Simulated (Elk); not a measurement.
## NaF (Villiaumite): optical spectra by all-electron TDDFT kernels and BSE

Aim: the absorption spectrum of NaF (Villiaumite) from independent particles, RPA, two TDDFT kernels and the Bethe-Salpeter equation.

Method: PBE with a scissors shift, linear response and BSE, all-electron APW+lo, in Elk 11.2.3 (patched build).

## (1) The starting structure

Symmetry: Fm-3m, No. 225, cubic system. Conventional cell: a = 4.640 Å, b = 4.640 Å, c = 4.640 Å, α = 90.00°, β = 90.00°, γ = 90.00°. Nearest to Na lie 6 F at 2.32 Å. Nearest to F lie 6 Na at 2.32 Å. Farther neighbours and most contacts between anions are not listed.

The cell and positions come from the Crystallography Open Database and are kept as given unless a step says otherwise.

## (2) Ground state

elk.in reads:

```
tasks
  0

xctype
  20

rgkmax
  8.5

gmaxvr
  18.0

lmaxapw
  10

lmaxo
  8

nxlo
  2

lorbcnd
  .true.

autolinengy
  .true.

tshift
  .false.

ngridk
  8 8 8

swidth
  0.0005

maxscl
  80

sppath
  './'

avec
  -0.0000000000 4.3841646091 4.3841646091
  4.3841646091 -0.0000000000 4.3841646091
  4.3841646091 4.3841646091 -0.0000000000

atoms
  2
  'Na.in'
  1
  0.0000000000 0.0000000000 0.0000000000
  'F.in'
  1
  0.5000000000 0.5000000000 0.5000000000
```

Command:

```sh
$ OMP_NUM_THREADS=4 elk > log
```

Numbers of over 12 decimals in the logs are rounded to 6 here.

The log of the run:

```text
┌─────────────────────────┐
│ Elk code version 11.2.3 │
└─────────────────────────┘

All units are atomic (Hartree, Bohr, etc.)

┌─────────────────────────────────────────────────┐
│ Ground-state run starting from atomic densities │
└─────────────────────────────────────────────────┘

Lattice vectors :
  -0.000000000       4.384164609       4.384164609
   4.384164609      -0.000000000       4.384164609
   4.384164609       4.384164609      -0.000000000

Reciprocal lattice vectors :
 -0.7165772579      0.7165772579      0.7165772579
  0.7165772579     -0.7165772579      0.7165772579
  0.7165772579      0.7165772579     -0.7165772579

Unit cell volume      :    168.5351731
Brillouin zone volume :    1.471800864

Muffin-tin inner radius fraction :   0.1000000000E-01

Nuclei treated as point charges

Species : 1 (Na)
 parameters loaded from : Na.in
 name : sodium
 nuclear charge    :   -11.00000000
 electronic charge :    11.00000000
 atomic mass :    41907.78703
 muffin-tin radius :    2.200000000
 number of radial points in muffin-tin :    793
 inner part over the whole radius :   0.9883648912E-02
 number on inner part of muffin-tin    :    551
 approximate nuclear radius :   0.5574345702E-04
 number of mesh points to nuclear radius :    238
 atomic positions (lattice), magnetic fields (Cartesian) :
  1 :   0.00000000  0.00000000  0.00000000    0.00000000  0.00000000  0.00000000

Species : 2 (F)
 parameters loaded from : F.in
 name : fluorine
 nuclear charge    :   -9.000000000
 electronic charge :    9.000000000
 atomic mass :    34631.97045
 muffin-tin radius :    2.000000000
 number of radial points in muffin-tin :    593
 inner part over the whole radius :   0.9949055222E-02
 number on inner part of muffin-tin    :    410
 approximate nuclear radius :   0.5278478738E-04
 number of mesh points to nuclear radius :    175
 atomic positions (lattice), magnetic fields (Cartesian) :
  1 :   0.50000000  0.50000000  0.50000000    0.00000000  0.00000000  0.00000000

Total number of atoms per unit cell :    2
Total muffin-tin volume :    78.11255974
 ratio of muffin-tin to unit cell volume :   0.4634792744

Spin treatment :
 spin-unpolarised

Number of Bravais lattice symmetries :   48
Number of crystal symmetries         :   48
Crystal has inversion symmetry
Real symmetric eigensolver will be used

k-point grid :      8     8     8
k-point offset :    0.000000000       0.000000000       0.000000000
k-point set is reduced with full crystal symmetry group
Total number of k-points :       29

Muffin-tin radius times maximum |G+k| :    8.500000000
 using average radius
Maximum |G+k| for APW functions       :    4.047619048
Maximum (1/2)|G+k|²                   :    8.191609977
Maximum |G| for potential and density :    18.00000000
Constant for pseudocharge density :   10
 order of it for each species :   17  17
[...]
│ Loop number : 1 │
└─────────────────┘

Energies :
 Fermi                       :    -0.250812
 sum of occupied eigenvalues :     -136.22958394502
 electron kinetic            :      264.11516613153
 core electron kinetic       :      187.35856787517
 Coulomb                     :     -501.54768833883
 Coulomb potential           :     -364.41174623202
 nuclear-nuclear             :     -65.115555183777
 electron-nuclear            :     -510.77969588771
 Hartree                     :      74.347562732663
 Madelung                    :     -319.34181522282
 xc potential                :     -35.933003844535
 exchange                    :     -24.387870108517
 correlation                 :    -0.706485
 electron entropic           :    -0.10609789287154E-11
 total energy                :     -262.52687763587

Difference between fixed linearisation and Fermi energies (dlefe) :  -0.2669989557E-01

Density of states at Fermi energy :   0.2000045819E-06
 (states/Hartree/unit cell)

Estimated indirect band gap :   0.2972429393
 from k-point 1 to k-point 1
Estimated direct band gap   :   0.2972429393
 at k-point 1

Charges :
 core                        :    4.000000000
 valence                     :    16.00000000
 interstitial                :   0.7284939707
 muffin-tins (core leakage)
  species : 1 (Na)
   atom 1                    :    10.03715359     ( -0.9715865623E-07)
  species : 2 (F)
   atom 1                    :    9.234352443     ( -0.2954246976E-06)
 total in muffin-tins        :    19.27150603
 total calculated charge     :    19.99995046
 total charge                :    20.00000000
 error                       :   0.4953991478E-04

[... loops left out ...]

┌──────────────────┐
│ Loop number : 15 │
└──────────────────┘

Energies :
 Fermi                       :    -0.76063903542570E-01
 sum of occupied eigenvalues :     -133.96293520282
 electron kinetic            :      262.45838162004
 core electron kinetic       :      187.29263531763
 Coulomb                     :     -500.04571134911
 Coulomb potential           :     -364.39717769696
 nuclear-nuclear             :     -65.115555183777
 electron-nuclear            :     -507.74032733056
 Hartree                     :      72.810171165233
 Madelung                    :     -317.84712250063
 xc potential                :     -32.024139125904
 exchange                    :     -24.153638125230
 correlation                 :    -0.704316
 electron entropic           :    -0.10370707521210E-11
 total energy                :     -262.44528389894

Difference between fixed linearisation and Fermi energies (dlefe) :  -0.3244244256E-01

Density of states at Fermi energy :   0.2000024311E-06
 (states/Hartree/unit cell)

Estimated indirect band gap :   0.2308262584
 from k-point 1 to k-point 1
Estimated direct band gap   :   0.2308262584
 at k-point 1

Charges :
 core                        :    4.000000000
 valence                     :    16.00000000
 interstitial                :   0.8714649151
 muffin-tins (core leakage)
  species : 1 (Na)
   atom 1                    :    10.08791804     ( -0.9715866023E-07)
  species : 2 (F)
   atom 1                    :    9.040617047     ( -0.2954230567E-06)
 total in muffin-tins        :    19.12853508
 total calculated charge     :    19.99995026
 total charge                :    20.00000000
 error                       :   0.4973623260E-04

┌──────────────────────────────┐
│ Self-consistent loop stopped │
└──────────────────────────────┘

Wrote STATE.OUT
```

The job ended after 8.7 s (4 threads of Arm Neoverse V1, shared host; peak memory 0.12 GiB).

Gap 6.28 eV, least direct gap 6.28 eV on this mesh.

## (3) TB09 potential

elk.in: that of step 2 with these lines changed.

```diff
@@ -4,3 +4,3 @@
 xctype
-  20
+  100 208 12
 
@@ -18,9 +18,3 @@
 
-nxlo
-  2
-
 lorbcnd
-  .true.
-
-autolinengy
   .true.
@@ -37,3 +31,15 @@
 maxscl
-  80
+  200
+
+mixtype
+  1
+
+epspot
+  1.e-5
+
+epsengy
+  1.0
+
+beta0
+  0.05
```

Command:

```sh
$ OMP_NUM_THREADS=4 elk > log
```

The log of the run:

```text
┌─────────────────────────┐
│ Elk code version 11.2.3 │
└─────────────────────────┘

All units are atomic (Hartree, Bohr, etc.)

┌─────────────────────────────────────────────────┐
│ Ground-state run starting from atomic densities │
└─────────────────────────────────────────────────┘

Lattice vectors :
  -0.000000000       4.384164609       4.384164609
   4.384164609      -0.000000000       4.384164609
   4.384164609       4.384164609      -0.000000000

Reciprocal lattice vectors :
 -0.7165772579      0.7165772579      0.7165772579
[...]
valence                     :    16.00000000
 interstitial                :   0.6282785732
 muffin-tins (core leakage)
  species : 1 (Na)
   atom 1                    :    10.04965303     ( -0.9715865668E-07)
  species : 2 (F)
   atom 1                    :    9.322068401     ( -0.2954292921E-06)
 total in muffin-tins        :    19.37172143
 total calculated charge     :    19.99994371
 total charge                :    20.00000000
 error                       :   0.5629366675E-04

Tran-Blaha '09 constant c :    1.600244531

┌──────────────────────────────┐
│ Self-consistent loop stopped │
└──────────────────────────────┘

Wrote STATE.OUT
[key lines of the parts left out:]
total energy                :     -236.97005735543
```

Run time: 50 s. Hardware: 4 threads; peak memory 0.13 GiB.

Gap 11.34 eV, least direct gap 11.34 eV on this mesh. The shift taken is 5.057 eV.

## (4) Shifted mesh for spectra

Spectra converge faster on a mesh shifted off the symmetry points, so the states are solved again there.

elk.in: that of step 3 with these lines changed.

```diff
@@ -4,3 +4,3 @@
 xctype
-  100 208 12
+  20
 
@@ -18,3 +18,9 @@
 
+nxlo
+  2
+
 lorbcnd
+  .true.
+
+autolinengy
   .true.
@@ -25,3 +31,3 @@
 ngridk
-  8 8 8
+  4 4 4
 
@@ -31,15 +37,9 @@
 maxscl
-  200
+  80
 
-mixtype
-  1
+vkloff
+  0.05 0.15 0.25
 
-epspot
-  1.e-5
-
-epsengy
-  1.0
-
-beta0
-  0.05
+nempty
+  10
```

Command:

```sh
$ OMP_NUM_THREADS=4 elk > log
```

The log of the run:

```text
┌─────────────────────────┐
│ Elk code version 11.2.3 │
└─────────────────────────┘

All units are atomic (Hartree, Bohr, etc.)

┌─────────────────────────────────────────────────┐
│ Ground-state run starting from atomic densities │
└─────────────────────────────────────────────────┘

Lattice vectors :
  -0.000000000       4.384164609       4.384164609
   4.384164609      -0.000000000       4.384164609
   4.384164609       4.384164609      -0.000000000

Reciprocal lattice vectors :
 -0.7165772579      0.7165772579      0.7165772579
[...]
Charges :
 core                        :    4.000000000
 valence                     :    16.00000000
 interstitial                :   0.8714123634
 muffin-tins (core leakage)
  species : 1 (Na)
   atom 1                    :    10.08790171     ( -0.9715865446E-07)
  species : 2 (F)
   atom 1                    :    9.040685922     ( -0.2954231113E-06)
 total in muffin-tins        :    19.12858764
 total calculated charge     :    19.99995144
 total charge                :    20.00000000
 error                       :   0.4856382628E-04

┌──────────────────────────────┐
│ Self-consistent loop stopped │
└──────────────────────────────┘

Wrote STATE.OUT
[key lines of the parts left out:]
total energy                :     -262.44527435022
```

It took 15 s on 4 threads; peak memory 0.13 GiB.

Gap 6.40 eV, least direct gap 6.40 eV on this mesh.

## (5) Independent particles

The simplest spectrum: a sum over transitions, no local fields.

elk.in: that of step 4 with these lines changed.

```diff
@@ -1,3 +1,4 @@
 tasks
-  0
+  120
+  121
 
@@ -33,8 +34,2 @@
 
-swidth
-  0.0005
-
-maxscl
-  80
-
 vkloff
@@ -44,2 +39,20 @@
   10
+
+swidth
+  0.00551
+
+scissor
+  0.18584
+
+gmaxrf
+  2.5
+
+wplot
+  406 100 0
+  0.0 0.7474
+
+optcomp
+  1 1
+  2 2
+  3 3
```

Command:

```sh
$ OMP_NUM_THREADS=4 elk > log
```

The log of the run:

```text
┌─────────────────────────────────┐
│ Elk code version 11.2.3 started │
└─────────────────────────────────┘

Info(readinput): the functional depends on the density's gradient
 muffin-tin radial points multiplied by    2.00000
 (not where nrmtscf is given)

┌────────────────────┐
│ Current task : 120 │
└────────────────────┘

Info(genpmat): 1 of 64 k-points
Info(genpmat): 2 of 64 k-points
[... further progress lines ...]

Info(writepmat):
 momentum matrix elements written to file PMAT.OUT

┌────────────────────┐
│ Current task : 121 │
└────────────────────┘
Info(dielectric): 1 of 64 k-points
Info(dielectric): 2 of 64 k-points
[... further progress lines ...]

Info(dielectric):
 dielectric tensor written to EPSILON_ij.OUT
 optical conductivity written to SIGMA_ij.OUT
 for components
  i = 1, j = 1
  i = 2, j = 2
  i = 3, j = 3

┌──────────────────┐
│ Elk code stopped │
└──────────────────┘
```

Elapsed: 1.1 s, on 4 threads; peak memory 0.09 GiB.

ε(0) = 1.65, tallest peak 2.22 at 18.78 eV.

## (6) RPA with local fields

Local fields come in through the Hartree kernel.

elk.in: that of step 5 with these lines changed.

```diff
@@ -1,4 +1,3 @@
 tasks
-  120
-  121
+  320
 
@@ -47,3 +46,3 @@
 gmaxrf
-  2.5
+  1.5
 
@@ -57,2 +56,5 @@
   3 3
+
+fxctype
+  1
```

Command:

```sh
$ OMP_NUM_THREADS=4 elk > log
```

The log of the run:

```text
┌─────────────────────────────────┐
│ Elk code version 11.2.3 started │
└─────────────────────────────────┘

Info(readinput): the functional depends on the density's gradient
 muffin-tin radial points multiplied by    2.00000
 (not where nrmtscf is given)

┌────────────────────┐
│ Current task : 320 │
└────────────────────┘
Info(tddftlr): 1 of 64 k-points
Info(tddftlr): 2 of 64 k-points
[... further progress lines ...]

Info(tddftlr):
 Dielectric tensor written to EPSILON_TDDFT_ij.OUT
 Inverse written to EPSINV_TDDFT_ij.OUT
 Macroscopic part written to EPSM_TDDFT_ij.OUT
 for components
  i = 1, j = 1
  i = 2, j = 2
  i = 3, j = 3

 Faraday angle parameters Δδ and Δβ written to FARADAY.OUT
 MOKE Kerr angle written to KERR_TDDFT.OUT
 Magnetic linear dichroism (MLD) spectrum written to MLD.OUT

 Note that the q-vector is zero and therefore the head of the
 tensor is a 3 × 3 matrix and the wings are 3 × ngrf matrices

┌──────────────────┐
│ Elk code stopped │
└──────────────────┘
```

Run time: 2.7 s. Hardware: 4 threads; peak memory 0.09 GiB; 9.7 s of CPU time.

ε(0) = 1.60, tallest peak 1.77 at 18.84 eV.

## (7) Bootstrap kernel

The bootstrap kernel is long-ranged and tied to the screening, and can bind an exciton.

elk.in: that of step 6 with these lines changed.

```diff
@@ -58,3 +58,3 @@
 fxctype
-  1
+  210
```

Command:

```sh
$ OMP_NUM_THREADS=4 elk > log
```

The log of the run:

```text
┌─────────────────────────────────┐
│ Elk code version 11.2.3 started │
└─────────────────────────────────┘

Info(readinput): the functional depends on the density's gradient
 muffin-tin radial points multiplied by    2.00000
 (not where nrmtscf is given)

┌────────────────────┐
│ Current task : 320 │
└────────────────────┘
Info(tddftlr): 1 of 64 k-points
Info(tddftlr): 2 of 64 k-points
[... further progress lines ...]
Info(tddftlr): done 10 bootstrap iterations
 head of matrix v⁻¹⸍² f_xc v⁻¹⸍² :   0.4253698741
  multiplied by -4π gives α :   -5.345355486
[...]
Info(tddftlr): done 30 bootstrap iterations
 head of matrix v⁻¹⸍² f_xc v⁻¹⸍² :   0.4248627654
  multiplied by -4π gives α :   -5.338982971

Info(tddftlr):
 Dielectric tensor written to EPSILON_TDDFT_ij.OUT
 Inverse written to EPSINV_TDDFT_ij.OUT
 Macroscopic part written to EPSM_TDDFT_ij.OUT
 for components
  i = 1, j = 1
  i = 2, j = 2
  i = 3, j = 3

 Faraday angle parameters Δδ and Δβ written to FARADAY.OUT
 MOKE Kerr angle written to KERR_TDDFT.OUT
 Magnetic linear dichroism (MLD) spectrum written to MLD.OUT

 Note that the q-vector is zero and therefore the head of the
 tensor is a 3 × 3 matrix and the wings are 3 × ngrf matrices

┌──────────────────┐
│ Elk code stopped │
└──────────────────┘
```

The job ended after 2.9 s (4 threads; peak memory 0.09 GiB; 9.9 s of CPU time).

ε(0) = 2.05, tallest peak 8.44 at 12.52 eV.

## (8) Adiabatic LDA kernel

A local kernel lacks the 1/q² term that binds excitons in a solid.

elk.in: that of step 7 with these lines changed.

```diff
@@ -58,3 +58,3 @@
 fxctype
-  210
+  3
```

Command:

```sh
$ OMP_NUM_THREADS=4 elk > log
```

The log of the run:

```text
┌─────────────────────────────────┐
│ Elk code version 11.2.3 started │
└─────────────────────────────────┘

Info(readinput): the functional depends on the density's gradient
 muffin-tin radial points multiplied by    2.00000
 (not where nrmtscf is given)

┌────────────────────┐
│ Current task : 320 │
└────────────────────┘
Info(tddftlr): 1 of 64 k-points
Info(tddftlr): 2 of 64 k-points
[... further progress lines ...]

Info(tddftlr):
 Dielectric tensor written to EPSILON_TDDFT_ij.OUT
 Inverse written to EPSINV_TDDFT_ij.OUT
 Macroscopic part written to EPSM_TDDFT_ij.OUT
 for components
  i = 1, j = 1
  i = 2, j = 2
  i = 3, j = 3

 Faraday angle parameters Δδ and Δβ written to FARADAY.OUT
 MOKE Kerr angle written to KERR_TDDFT.OUT
 Magnetic linear dichroism (MLD) spectrum written to MLD.OUT

 Note that the q-vector is zero and therefore the head of the
 tensor is a 3 × 3 matrix and the wings are 3 × ngrf matrices

┌──────────────────┐
│ Elk code stopped │
└──────────────────┘
```

Run time: 3.4 s. Hardware: 4 threads; peak memory 0.09 GiB.

ε(0) = 1.63, tallest peak 2.08 at 18.84 eV.

## (9) Inverse dielectric matrix

The static inverse dielectric matrix screens the electron-hole attraction in the next steps.

elk.in: that of step 8 with these lines changed.

```diff
@@ -1,3 +1,3 @@
 tasks
-  320
+  180
 
@@ -46,3 +46,3 @@
 gmaxrf
-  1.5
+  2.5
 
@@ -56,5 +56,2 @@
   3 3
-
-fxctype
-  3
```

Command:

```sh
$ OMP_NUM_THREADS=4 elk > log
```

The log of the run:

```text
┌─────────────────────────────────┐
│ Elk code version 11.2.3 started │
└─────────────────────────────────┘

Info(readinput): the functional depends on the density's gradient
 muffin-tin radial points multiplied by    2.00000
 (not where nrmtscf is given)

┌────────────────────┐
│ Current task : 180 │
└────────────────────┘

Info(epsinv): 1 of 8 q-points
Info(epsinv): 2 of 8 q-points
[... further progress lines ...]

Info(writeepsinv):
 inverse RPA dielectric function, ϵ⁻¹(G,G',q,w), written to EPSINV.OUT

┌──────────────────┐
│ Elk code stopped │
└──────────────────┘
```

Wall time 21 s (4 threads); peak memory 0.09 GiB.

## (10) BSE

Light makes an electron and a hole together. The Bethe-Salpeter equation adds their screened attraction and their exchange, in a window of bands around the gap.

elk.in: that of step 9 with these lines changed.

```diff
@@ -1,3 +1,5 @@
 tasks
-  180
+  185
+  186
+  187
 
@@ -57,2 +59,8 @@
 
+nvbse
+  3
+
+ncbse
+  3
+
 sppath
```

Command:

```sh
$ OMP_NUM_THREADS=4 elk > log
```

The log of the run:

```text
┌─────────────────────────────────┐
│ Elk code version 11.2.3 started │
└─────────────────────────────────┘

Info(readinput): the functional depends on the density's gradient
 muffin-tin radial points multiplied by    2.00000
 (not where nrmtscf is given)

┌────────────────────┐
│ Current task : 185 │
└────────────────────┘

Info(writehmlbse): setting up BSE Hamiltonian matrix
Info(hmlxbse): 1 of 64 k-points
Info(hmlxbse): 2 of 64 k-points
[... further progress lines ...]

Info(writehmlbse): BSE Hamiltonian matrix written to HMLBSE.OUT

┌────────────────────┐
│ Current task : 186 │
└────────────────────┘
Info(writeevbse): diagonalising the BSE Hamiltonian matrix

Info(writeevbse):
 BSE eigenvectors and eigenvalues written to EVBSE.OUT
 BSE eigenvalues written to EIGVAL_BSE.OUT

┌────────────────────┐
│ Current task : 187 │
└────────────────────┘

Info(dielectric_bse):
 dielectric tensor written to EPSILON_BSE_ij.OUT
 for components
  i = 1, j = 1
  i = 2, j = 2
  i = 3, j = 3

┌──────────────────┐
│ Elk code stopped │
└──────────────────┘
```

The job ended after 22 s (4 threads; peak memory 0.11 GiB; 94 s of CPU time).

ε(0) = 1.57, tallest peak 5.41 at 9.07 eV; lowest state 9.073 eV.

The ε₂, BSE has structure finer than the step of the table below, so its rows give means over 0.5 eV, whole bins alone (the curve runs from 0 to 20.3 eV). Peaks (eV: height): 9.07: 5.41, 10.42: 2.22, 13.83: 1.68.

Broadening 0.15 eV; scissors 5.06 eV from TB09; shifted mesh; transition window only; mean of xx, yy and zz. Limits: finite bands, cutoff and mesh; coarse k mesh; exciton not shown settled in the k mesh. The ε₂, BSE by photon energy; means over each step:

photon energy (eV), ε₂, BSE and a bar:
```
      0.5       0.00 
      1.0       0.00 
      1.5       0.00 
      2.0       0.00 
      2.5       0.00 
      3.0       0.00 
      3.5       0.01 
      4.0       0.01 
      4.5       0.01 
      5.0       0.01 
      5.5       0.01 
      6.0       0.02 
      6.5       0.03 
      7.0       0.04 
      7.5       0.06 #
      8.0       0.13 #
      8.5       0.43 ####
      9.0       3.29 ##############################
      9.5       0.96 #########
     10.0       0.57 #####
     10.5       1.41 #############
     11.0       0.53 #####
     11.5       0.38 ###
     12.0       0.31 ###
     12.5       0.56 #####
     13.0       1.15 ##########
     13.5       1.12 ##########
     14.0       1.44 #############
     14.5       1.05 ##########
     15.0       1.24 ###########
     15.5       0.91 ########
     16.0       0.94 #########
     16.5       0.59 #####
     17.0       0.54 #####
     17.5       0.62 ######
     18.0       0.62 ######
     18.5       0.66 ######
     19.0       0.77 #######
     19.5       0.33 ###
     20.0       0.38 ###
```

[end of part 1 of 2]

[Paths, hosts, dates, memory and timing lines, banners, echoed tables and standing remarks are left out of the program output.]

[Logs are printed without paths, hosts, clocks, repeated set-up lines and the standing remarks that a program may print on its own settings, such as how far it seeks lower states.]

[Runs of the session that timed out or met a known fault of the program may be left out.]

[Hosts, paths, dates, database ids (printed as entryN), source tags and the programs' standing remarks are cut or masked in the printed files.]
